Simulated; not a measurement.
# Optical spectrum of GaN, level by level, part 2 of 2

Aim: to see which settings the spectrum of GaN depends on, and what each costs. The cell comes from an older database entry, whose edges can differ from later determinations, mostly by under a per cent.

DFT, PBE, plane-wave PAW, default files, scalar-relativistic, independent-particle optical response without local fields.

So far, electronic dielectric constant ε∞, mean over x, y and z (by symmetry where fewer were run): step 2 (spectrum) 5.92.

The database entry behind the starting cell differs from later determinations by our own check (about 0.3 % short, ideal inner coordinate), so it need not match the best structure at ambient conditions.

In doubt: masses and optical values from hybrid runs of this build are listed as unsure, which bears on optical spectra.

## (6) Functional r2SCAN

r2SCAN is a meta-GGA; through the kinetic-energy density it tends to open gaps somewhat over a GGA.

This step: DFT, r2SCAN, plane-wave PAW, default files, scalar-relativistic, independent-particle optical response without local fields.

File input.yaml:

```yaml
crystal:
  lattice:
    - [3.18, 0.0, 0.0]
    - [-1.59, 2.753960784, 0.0]
    - [0.0, 0.0, 5.166]
  atoms:
    - { symbol: Ga, position: [0.6666666667, 0.3333333333, 0.5] }
    - { symbol: Ga, position: [0.3333333333, 0.6666666667, 0.0] }
    - { symbol: "N", position: [0.6666666667, 0.3333333333, 0.875] }
    - { symbol: "N", position: [0.3333333333, 0.6666666667, 0.375] }
kpoints:
  mp_grid: { grid: [8, 8, 5] }
scf:
  occupations: { method: fixed }
hamiltonian:
  xc: r2scan
  pseudopotentials: { kind: paw }
output:
  optics:
    e_range: [0, 20]
    de: 0.05
    sigma: 0.1
    nscf_kmesh: { grid: [9, 9, 5] }
    bands: { spectra_wanted_up_to: 20 }
```

Started as:

```bash
> dft run input.yaml --threads 4 --pin off --max-ram 8192MiB --backend cpu --events-out ev --progress --plain --runs-dir out
```

Numbers of over 12 decimals in the logs are rounded to 6 here.

Output:

```text
[...]
Crystal: 4 atoms, lattice volume = 45.242 Å³
Basis set: ecut = 500 eV, 1129 PW (Γ), exchange–correlation on 96×96×160 points (64 copies of the dense FFT grid, shifted against one another)
Bands: 22, of which v1, the nominal top of the filled ones, is band 18 counted from 1 (17 counted from 0)
[...]
k-points: 30 of 320 (time reversal used)
[...]
SCF 1 converged in 10 iterations: F = -8352.771521 eV  dr2 = 1.30e-12
[...]
SCF converged after 10 iterations
Free energy (F): -8352.771521 eV
[...]
Fermi energy:    9.575274 eV
[...]
(head of the table of spectra)
# eps_inf(xx yy zz) = 5.313522 5.313522 5.414450
# eps_inf_bands = all
# eps_inf_summed_bands(xx yy zz) = 5.220994 5.220994 5.322353
# eps_inf_completed(xx yy zz) = 5.313522 5.313522 5.414450
# k_sum = mesh_cells
# eps2_relative_error = 0.0006
# eps_inf_relative_error = 0.0038
# f_sum_n_eff(xx yy zz) = 16.668938 16.668938 16.694954 of n_electrons = 36.000000
# f_sum_n_eff_momentum_only(xx yy zz) = 14.066210 14.066210 14.043351
# n_bands = 44
# n_bands_set_by = photon_energy
# valid_up_to_ev = 33.629654
# evaluated_top_ev = 54.250000
# all_electron_strengths = true
# band_completion = completed
# lanczos_steps = 7
# wanted_up_to_ev = 20.000000
# change_inside_cells = 0.0008 (estimated)
```

It took 32 s on 4 threads of Intel Xeon Platinum 8488C (Sapphire Rapids), shared host; peak memory 0.94 GiB.

Numbers from this step:

```
electronic dielectric constant ε∞, mean over x, y and z (by symmetry where fewer were run)                                                          : 5.347
absorption onset, first axis (α over 10⁴ cm⁻¹, or the direct gap if that lies higher)                                                               : 2.401 eV
main peak of Im epsilon, first axis                                                                                                                 : 8.440 eV
photocurrent from vertical transitions in a film 500 nm thick on a perfect mirror (two passes), AM1.5G, no front reflection, all carriers collected : 7.249 mA/cm²
least direct gap on the mesh                                                                                                                        : 2.383 eV
spectra valid up to                                                                                                                                 : 33.63 eV
electrons in the f-sum                                                                                                                              : 16.67
```

The Im ε, E ∥ x or y has structure finer than the step of the table below, so its rows give means over 0.5 eV, whole bins alone (the curve runs from 0 to 20 eV). Peaks (eV: height): base run 6.60: 8.32, 7.85: 9.02, 9.05: 7.44, 11.00: 7.56; functional r2SCAN 7.15: 7.66, 8.45: 8.09, 9.70: 6.80, 11.65: 7.17.

The runs together, line E ∥ x or y. Im ε, E ∥ x or y against photon energy; means over each step:

```tsv
photon energy (eV)	base run	functional r2SCAN
1.5	1.6e-5	0
2.0	0.358	4.3e-4
2.5	1.07	0.425
3.0	1.28	0.958
3.5	1.40	1.14
4.0	1.52	1.25
4.5	1.71	1.36
5.0	2.20	1.54
5.5	4.80	1.93
6.0	6.02	4.11
6.5	7.35	5.57
7.0	6.63	6.53
7.5	6.59	6.44
8.0	8.59	6.07
8.5	5.65	7.78
9.0	6.71	5.91
9.5	6.32	5.53
10.0	4.97	6.00
10.5	4.60	5.56
11.0	6.97	4.02
11.5	6.84	6.01
12.0	5.08	6.52
12.5	3.38	5.76
13.0	2.26	3.96
13.5	1.97	2.60
14.0	1.86	2.06
14.5	1.52	1.89
15.0	1.21	1.69
15.5	1.04	1.35
16.0	0.840	1.14
16.5	0.750	0.950
17.0	0.907	0.791
17.5	0.701	0.755
18.0	0.715	0.851
18.5	0.687	0.678
19.0	0.638	0.695
19.5	0.548	0.665
```

ε∞ goes from 5.92 to 5.35, the least direct gap goes from 1.96 to 2.38 eV, the onset goes from 1.99 to 2.40 eV and the main peak goes from 7.87 to 8.44 eV, at about the same cost.

## (7) Static response with local fields, r2SCAN

A static field by perturbation theory: the induced potential is included, and the Born charges come with it.

This step: DFT, r2SCAN, plane-wave PAW, default files, scalar-relativistic, static field response by perturbation theory with local fields.

Changes to input.yaml since step 6:

```diff
@@ -17,8 +17,2 @@
   pseudopotentials: { kind: paw }
-output:
-  optics:
-    e_range: [0, 20]
-    de: 0.05
-    sigma: 0.1
-    nscf_kmesh: { grid: [9, 9, 5] }
-    bands: { spectra_wanted_up_to: 20 }
+dielectric: {}
```

Output:

```text
[...]
Crystal: 4 atoms, lattice volume = 45.242 Å³
Basis set: ecut = 500 eV, 1129 PW (Γ), exchange–correlation on 96×96×160 points (64 copies of the dense FFT grid, shifted against one another)
Bands: 22, of which v1, the nominal top of the filled ones, is band 18 counted from 1 (17 counted from 0)
[...]
k-points: 93 of 320 (irreducible under 2 space group operations, time reversal used)
[...]
SCF 1 converged in 10 iterations: F = -8352.771521 eV  dr2 = 1.00e-12
[...]
DFPT response loops at Γ: preconditioner auto → Resta (q_TF=auto, 2.626 Å⁻¹)  ε∞=5.0 (no band partly filled); β = 1.00, the filter's whole step (`scf.mixing.beta` (0.50) is not read by the response loops at its default; to damp them type it under 1.00, their step now; it binds the ground state too); Broyden in place of MSR1
[...]
Bands: 19, of which v1, the nominal top of the filled ones, is band 18 counted from 1 (17 counted from 0)
k-points: 60 of 384 (irreducible under 4 space group operations, time reversal used)
[...]
SCF 1 converged in 3 iterations: F = -8352.763935 eV  dr2 = 9.19e-8
[...]
SCF converged after 10 iterations
Free energy (F): -8352.771521 eV
[...]
Fermi energy:    9.575274 eV
[...]
ε∞ (high-frequency dielectric tensor):
[...]
solved inside a basis spanned on kpoints, on 8×8×6 k-points, its susceptibility summed on 18×18×10: ε∞ is read to err by 1.7e-2, Z* by 2.3e-2 e (field_mesh: kpoints solves on kpoints); Z* is corrected for what the basis lacks
```

Elapsed: 43 s, on 4 threads; peak memory 1.1 GiB.

Numbers from this step:

| Property | Result |
| --- | --- |
| electronic dielectric constant ε∞, mean over x, y and z (by symmetry where fewer were run) | 5.400 |

ε∞ with local fields:

```
5.36 0.00 0.00
0.00 5.36 0.00
0.00 0.00 5.48
```

Diagonal elements. Born, by row:

```tsv
atom	Z*xx (e)	Z*yy (e)	Z*zz (e)
Ga1	2.63	2.63	2.755
Ga2	2.63	2.63	2.755
N3	-2.63	-2.63	-2.755
N4	-2.63	-2.63	-2.755
```

The principal values of the ε∞ with local fields are 5.36, 5.36 and 5.48.

## (8) Cost and result

Missteps, static runs and runs along another axis are left out of this table.

Times are for 4 threads of Intel Xeon Platinum 8488C (Sapphire Rapids), shared host. Results by setting:

```tsv
no.	run	electronic dielectric constant ε∞, mean over x, y and z (by symmetry where fewer were run)	least direct gap on the mesh (eV)	time	memory (GiB)
1	spectrum	5.919	1.964	26 s	0.81
2	base functional on a coarse mesh, 7×7×4 (k not converged)	6.026	1.961	1.4 s	0.37
3	hybrid HSE06 (k not converged)	4.629	3.240	5 min	0.89
4	functional LDA	6.025	1.973	26 s	0.80
5	functional r2SCAN	5.347	2.383	32 s	0.94
```

## (9) Outcome

```yaml
electronic_dielectric_constant_eps_infinity_mean_over_x_y_and_z_by_symmetry_where_fewer_were_run_independent_particles: 5.92
absorption_onset_first_axis_alpha_over_1e4_cm_minus1_or_the_direct_gap_if_that_lies_higher: 1.99 eV
main_peak_of_im_epsilon_first_axis: 7.87 eV
photocurrent_from_vertical_transitions_in_a_film_500_nm_thick_on_a_perfect_mirror_two_passes_am1p5g_no_front_reflection_all_carriers_collected: 14.5 mA/cm²
electronic_dielectric_constant_eps_infinity_mean_over_x_y_and_z_by_symmetry_where_fewer_were_run_static_response_with_local_fields_r2scan: 5.40
```

ε∞ moves most in “hybrid HSE06, against base functional on a coarse mesh, 7×7×4” (-23 %), “functional r2SCAN” (-10 %) and “functional LDA” (+2 %). The absorption coefficient passes 10⁴ cm⁻¹ at 1.99 eV, inside the visible range. Across the runs of step 8 the electronic dielectric constant ε∞, mean over x, y and z (by symmetry where fewer were run) runs from 4.63 (hybrid HSE06 (k not converged)) to 6.03 (base functional on a coarse mesh, 7×7×4 (k not converged)), while the wall time spans a factor of 213. In the base spectrum excitons and phonon-assisted transitions are missing, and so are local fields; PBE gaps are as a rule too small, which pulls the onset down and ε∞ up. In the base run ε includes the program's bounded estimate of what the bands above those summed add.

[Logs are printed without paths, hosts, clocks, repeated set-up lines and the standing remarks that a program may print on its own settings, such as how far it seeks lower states.]

[Hosts, paths, dates, database ids (printed as entryN), source tags and the programs' standing remarks are cut or masked in the printed files.]
